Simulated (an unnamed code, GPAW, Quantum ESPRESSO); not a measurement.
# Angle-resolved view of the (110) face of bcc Rb (4-atom slab), part 4 of 7

Aim: the bands that angle-resolved photoemission would see on the (110) face of bcc Rb (4-atom slab), and the vacuum level.

unnamed code, Quantum ESPRESSO 7.5 and GPAW 26.7.0; DFT, PBE, plane-wave PAW, default files, scalar-relativistic (the session's first sound run).

So far, work function, upper face (eV): step 3 (relaxing the atoms, PBE) 2.26; step 4 (bands by layer, PBE) 2.26; step 5 (with LDA) 2.41.

### 6. Quantum ESPRESSO: self-consistent run

This step: DFT, PBE, plane waves, ultrasoft GBRV pseudopotentials, scalar-relativistic (Quantum ESPRESSO 7.5).

The main run's cell is run in Quantum ESPRESSO, with other potentials, to see which digits hang on the program.

scf.in

```
&control
  calculation = 'scf'
  prefix = 'pes'
  outdir = './tmp'
  pseudo_dir = './pp'
  tprnfor = .true.
/
&system
  ibrav = 0
  nat = 4
  ntyp = 1
  ecutwfc = 40.0
  ecutrho = 200.0
  occupations = 'smearing'
  nbnd = 36
  smearing = 'fd'
  degauss = 0.00367
/
&electrons
  conv_thr = 2.4e-08
  mixing_beta = 0.3
  electron_maxstep = 120
  mixing_mode = 'local-TF'
/
ATOMIC_SPECIES
Rb 85.4678 rb_pbe_v1.uspp.F.UPF
CELL_PARAMETERS angstrom
 4.854072388 0.000000000 0.000000000
 -6.472096518 4.576463336 0.000000000
 0.000000000 0.000000000 27.890000526
ATOMIC_POSITIONS crystal
Rb 0.000000000 0.000000000 0.713158844
Rb 0.000000000 0.500000000 0.571052948
Rb 0.000000000 0.000000000 0.428947052
Rb 0.000000000 0.500000000 0.286841156
K_POINTS automatic
14 14 1 0 0 0
```

Command:

```
$ OMP_NUM_THREADS=1 mpirun -n 4 pw.x -nk 4 -in scf.in > scf.out
```

What it wrote:

```text
Program PWSCF v.7.5 starts

     This program is part of the open-source Quantum ESPRESSO suite
     for quantum simulation of materials; please cite
         "P. Giannozzi et al., J. Phys.:Condens. Matter 21 395502 (2009);
         "P. Giannozzi et al., J. Phys.:Condens. Matter 29 465901 (2017);
         "P. Giannozzi et al., J. Chem. Phys. 152 154105 (2020);
          URL
     in publications or presentations arising from this work. More details at

     Parallel version (MPI & OpenMP), running on       4 processor cores
     Number of MPI processes:                 4
     Threads/MPI process:                     1

     MPI processes distributed on     1 nodes
     260041 MiB available memory on the printing compute node when the environment starts

     Current dimensions of program PWSCF are:
     Max number of different atomic species (ntypx) = 10
     Max number of k-points (npk) =  40000
     Max angular momentum in pseudopotentials (lmaxx) =  4
     Message from routine setup:
     using ibrav=0 with symmetry is DISCOURAGED, use correct ibrav instead

     K-points division:     npool     =       4
     Subspace diagonalization in iterative solution of the eigenvalue problem:
     a serial algorithm will be used

     G-vector sticks info
     --------------------
     sticks:   dense  smooth     PW     G-vecs:    dense   smooth      PW
     Sum        1259    1019    333               199847   143007   26857

     Using Slab Decomposition

     bravais-lattice index     =            0
     lattice parameter (alat)  =       9.1729  a.u.
     unit-cell volume          =    4181.0115 (a.u.)^3
     number of atoms/cell      =            4
     number of atomic types    =            1
     number of electrons       =        36.00
     number of Kohn-Sham states=           36
     kinetic-energy cutoff     =      40.0000  Ry
     charge density cutoff     =     200.0000  Ry
     scf convergence threshold =      2.4E-08
     mixing beta               =       0.3000
     number of iterations used =            8  local-TF  mixing
     Exchange-correlation= SLA  PW   PBE  PBE
                           (   1   4   3   4   0   0   0)

     celldm(1)=   9.172867  celldm(2)=   0.000000  celldm(3)=   0.000000
     celldm(4)=   0.000000  celldm(5)=   0.000000  celldm(6)=   0.000000

     crystal axes: (cart. coord. in units of alat)
               a(1) = (   1.000000   0.000000   0.000000 )
               a(2) = (  -1.333333   0.942809   0.000000 )
               a(3) = (   0.000000   0.000000   5.745691 )

     reciprocal axes: (cart. coord. in units 2 pi/alat)
               b(1) = (  1.000000  1.414214 -0.000000 )
               b(2) = (  0.000000  1.060660  0.000000 )
               b(3) = (  0.000000 -0.000000  0.174043 )

     PseudoPot. # 1 for Rb read from file:
     ./pp/rb_pbe_v1.uspp.F.UPF
     Pseudo is Ultrasoft + core correction, Zval =  9.0
     Generated by new atomic code, or converted to UPF format
     Using radial grid of  881 points,  6 beta functions with:
                l(1) =   0
                l(2) =   0
                l(3) =   1
                l(4) =   1
                l(5) =   2
                l(6) =   2
     Q(r) pseudized with  8 coefficients,  rinner =    1.900   1.900   1.900
                                                       1.900   1.900

     atomic species   valence    mass     pseudopotential
     Rb                9.00    85.46780     Rb( 1.00)

      4 Sym. Ops., with inversion, found ( 2 have fractional translation)

   Cartesian axes

     site n.     atom                  positions (alat units)
         1        Rb     tau(   1) = (   0.0000000   0.0000000   4.0975904  )
         2        Rb     tau(   2) = (  -0.6666667   0.4714045   3.2810938  )
         3        Rb     tau(   3) = (   0.0000000   0.0000000   2.4645973  )
         4        Rb     tau(   4) = (  -0.6666667   0.4714045   1.6481007  )

     number of k points=   100  Fermi-Dirac smearing, width (Ry)=  0.0037

     Number of k-points >= 100: set verbosity='high' to print them.

     Dense  grid:   199847 G-vectors     FFT dimensions: (  45,  72, 240)

     Smooth grid:   143007 G-vectors     FFT dimensions: (  40,  64, 216)

     Initial potential from superposition of free atoms

     starting charge      33.9780, renormalised to      36.0000

     negative rho (up, down):  3.039E-01 0.000E+00
     Starting wfcs are   40 randomized atomic wfcs

     Self-consistent Calculation

     iteration #  1     ecut=    40.00 Ry     beta= 0.30
     Davidson diagonalization with overlap
     ethr =  1.00E-02,  avg # of iterations =  7.1

     negative rho (up, down):  2.907E-01 0.000E+00

     total energy              =    -212.81402837 Ry
     estimated scf accuracy    <       0.59704218 Ry

     iteration #  2     ecut=    40.00 Ry     beta= 0.30
     Davidson diagonalization with overlap
     ethr =  1.66E-03,  avg # of iterations =  1.3

     negative rho (up, down):  2.462E-01 0.000E+00

     total energy              =    -212.49005968 Ry
     estimated scf accuracy    <       0.44659415 Ry

     iteration #  3     ecut=    40.00 Ry     beta= 0.30
     Davidson diagonalization with overlap
     ethr =  1.24E-03,  avg # of iterations =  2.4

     negative rho (up, down):  2.525E-01 0.000E+00

     total energy              =    -212.62273562 Ry
     estimated scf accuracy    <       0.07280728 Ry

     iteration #  4     ecut=    40.00 Ry     beta= 0.30
     Davidson diagonalization with overlap
     ethr =  2.02E-04,  avg # of iterations =  5.2

     negative rho (up, down):  2.961E-01 0.000E+00

     total energy              =    -212.60639390 Ry
     estimated scf accuracy    <       0.05527504 Ry

     iteration #  5     ecut=    40.00 Ry     beta= 0.30
     Davidson diagonalization with overlap
     ethr =  1.54E-04,  avg # of iterations =  2.0

     negative rho (up, down):  3.162E-01 0.000E+00

     total energy              =    -212.61124801 Ry
     estimated scf accuracy    <       0.00529897 Ry

     iteration #  6     ecut=    40.00 Ry     beta= 0.30
     Davidson diagonalization with overlap
     ethr =  1.47E-05,  avg # of iterations =  6.8

     negative rho (up, down):  3.185E-01 0.000E+00

     total energy              =    -212.61153852 Ry
     estimated scf accuracy    <       0.00201760 Ry

     iteration #  7     ecut=    40.00 Ry     beta= 0.30
     Davidson diagonalization with overlap
     ethr =  5.60E-06,  avg # of iterations =  2.8

     negative rho (up, down):  2.947E-01 0.000E+00

     total energy              =    -212.61021342 Ry
     estimated scf accuracy    <       0.00250701 Ry

     iteration #  8     ecut=    40.00 Ry     beta= 0.30
     Davidson diagonalization with overlap
     ethr =  5.60E-06,  avg # of iterations =  9.3

     negative rho (up, down):  2.931E-01 0.000E+00

     total energy              =    -212.61071710 Ry
     estimated scf accuracy    <       0.00098075 Ry

     iteration #  9     ecut=    40.00 Ry     beta= 0.30
     Davidson diagonalization with overlap
     ethr =  2.72E-06,  avg # of iterations =  3.1

     negative rho (up, down):  2.883E-01 0.000E+00

     total energy              =    -212.61018601 Ry
     estimated scf accuracy    <       0.00075542 Ry

     iteration # 10     ecut=    40.00 Ry     beta= 0.30
     Davidson diagonalization with overlap
     c_bands:  1 eigenvalues not converged
     c_bands:  1 eigenvalues not converged
     ethr =  2.10E-06,  avg # of iterations = 12.3

     negative rho (up, down):  2.868E-01 0.000E+00

     total energy              =    -212.61037694 Ry
     estimated scf accuracy    <       0.00012331 Ry

     iteration # 11     ecut=    40.00 Ry     beta= 0.30
     Davidson diagonalization with overlap
     c_bands:  1 eigenvalues not converged
     ethr =  3.43E-07,  avg # of iterations =  6.9

     negative rho (up, down):  2.878E-01 0.000E+00

     total energy              =    -212.61036878 Ry
     estimated scf accuracy    <       0.00006310 Ry

     iteration # 12     ecut=    40.00 Ry     beta= 0.30
     Davidson diagonalization with overlap
     ethr =  1.75E-07,  avg # of iterations =  6.2

     negative rho (up, down):  2.871E-01 0.000E+00

     total energy              =    -212.61040340 Ry
     estimated scf accuracy    <       0.00001256 Ry

     iteration # 13     ecut=    40.00 Ry     beta= 0.30
     Davidson diagonalization with overlap
     ethr =  3.49E-08,  avg # of iterations =  4.5

     negative rho (up, down):  2.866E-01 0.000E+00

     total energy              =    -212.61039764 Ry
     estimated scf accuracy    <       0.00001606 Ry

     iteration # 14     ecut=    40.00 Ry     beta= 0.30
     Davidson diagonalization with overlap
     ethr =  3.49E-08,  avg # of iterations =  2.5

     negative rho (up, down):  2.866E-01 0.000E+00

     total energy              =    -212.61040342 Ry
     estimated scf accuracy    <       0.00000552 Ry

     iteration # 15     ecut=    40.00 Ry     beta= 0.30
     Davidson diagonalization with overlap
     ethr =  1.53E-08,  avg # of iterations =  1.8

     negative rho (up, down):  2.865E-01 0.000E+00

     total energy              =    -212.61040186 Ry
     estimated scf accuracy    <       0.00000222 Ry

     iteration # 16     ecut=    40.00 Ry     beta= 0.30
     Davidson diagonalization with overlap
     ethr =  6.16E-09,  avg # of iterations =  2.6

     negative rho (up, down):  2.866E-01 0.000E+00

     total energy              =    -212.61040210 Ry
     estimated scf accuracy    <       0.00000006 Ry

     iteration # 17     ecut=    40.00 Ry     beta= 0.30
     Davidson diagonalization with overlap
     ethr =  1.78E-10,  avg # of iterations =  3.3

     negative rho (up, down):  2.866E-01 0.000E+00

     total energy              =    -212.61040227 Ry
     estimated scf accuracy    <       0.00000006 Ry

     iteration # 18     ecut=    40.00 Ry     beta= 0.30
     Davidson diagonalization with overlap
     ethr =  1.67E-10,  avg # of iterations =  1.8

     negative rho (up, down):  2.866E-01 0.000E+00

     End of self-consistent calculation

     Number of k-points >= 100: set verbosity='high' to print the bands.

     the Fermi energy is     0.2913 ev

!    total energy              =    -212.61040220 Ry
     estimated scf accuracy    <       0.00000001 Ry
     smearing contrib. (-TS)   =      -0.00229757 Ry
     internal energy E=F+TS    =    -212.60810463 Ry

     The total energy is F=E-TS. E is the sum of the following terms:
     one-electron contribution =    -464.03274790 Ry
     hartree contribution      =     232.68899926 Ry
     xc contribution           =     -51.95401777 Ry
     ewald contribution        =      70.68966178 Ry

     convergence has been achieved in  18 iterations

     negative rho (up, down):  2.866E-01 0.000E+00

     Forces acting on atoms (cartesian axes, Ry/au):

     atom    1 type  1   force =     0.00000000    0.00000000    0.00029314
     atom    2 type  1   force =     0.00000000    0.00000000    0.00022109
     atom    3 type  1   force =     0.00000000    0.00000000   -0.00022109
     atom    4 type  1   force =     0.00000000    0.00000000   -0.00029314

     Total force =     0.000519     Total SCF correction =     0.000159
     SCF correction compared to forces is large: reduce conv_thr to get better values

     XML data file, charge density, pseudopotentials, collected wavefunctions

     Called by init_run:

     Called by electrons:

     Called by c_bands:

     Called by *egterg:

     Called by h_psi:

     General routines

     Parallel routines

=------------------------------------------------------------------------------=
   JOB DONE.
=------------------------------------------------------------------------------=
```

Numbers from this step:

```
free energy  : -2892.7119 eV
Fermi energy : 0.2913 eV
```

### 7. Quantum ESPRESSO: planar potential

pp.x writes the bare plus Hartree potential and average.x takes its planar mean, whose flat part in the vacuum is the vacuum level.

pp.in

```
&inputpp
  prefix = 'pes'
  outdir = './tmp'
  filplot = 'v.dat'
  plot_num = 11
/
```

average.in

```
1
v.dat
1.0
400
3
3.779
```

Command:

```
$ OMP_NUM_THREADS=1 pp.x -in pp.in > pp.out
$ OMP_NUM_THREADS=1 average.x < average.in > average.out
```

What it wrote:

```text
[banner, memory and clock lines left out]
Program POST-PROC v.7.5 starts

          URL

     ./tmp/pes.save/

     IMPORTANT: XC functional enforced from input :
     Exchange-correlation= PBE
                           (   1   4   3   4   0   0   0)
     Any further DFT definition will be discarded
     Please, verify this is what you really want

     G-vector sticks info

     negative rho (up, down):  2.866E-01 0.000E+00

     Calling punch_plot, plot_num =  11
     Writing data to file  v.dat
     Message from routine chdens:
     namelist plot not found or invalid, exiting
```

This step gave:

* work function, upper face: 2.261 eV
* work function, lower face: 2.261 eV

From the Fermi level. Planar mean, electrostatic potential against z:

z (Å), planar mean, electrostatic potential (eV) and a bar from the least value:
```
        0       2.26 ##############################
        1       2.26 ##############################
        2       2.26 ##############################
        3       2.26 ##############################
        4       2.23 ##############################
        5       2.13 ##############################
        6       1.71 ############################
        7      -0.07 ########################
        8      -8.61 
        9       0.26 ########################
       10       1.81 #############################
       11       0.06 ########################
       12      -8.50 
       13       0.38 #########################
       14       1.80 #############################
       15      -0.09 ########################
       16      -8.40 #
       17       0.50 #########################
       18       1.80 #############################
       19      -0.29 #######################
       20      -8.36 #
       21       0.32 #########################
       22       1.79 #############################
       23       2.15 ##############################
       24       2.24 ##############################
       25       2.26 ##############################
       26       2.26 ##############################
       27       2.26 ##############################
```

(Continued in part 5 of 7.)

[Logs are printed without paths, hosts, clocks, repeated set-up lines and the standing remarks that a program may print on its own settings, such as how far it seeks lower states.]

[Hosts, paths, dates, database ids (printed as entryN), source tags and the programs' standing remarks are cut or masked in the printed files.]

[Maps of the electrostatic potential energy from the unnamed code leave out the sawtooth potential of an applied field or a dipole correction, so their vacuum need not be flat; work functions include it.]
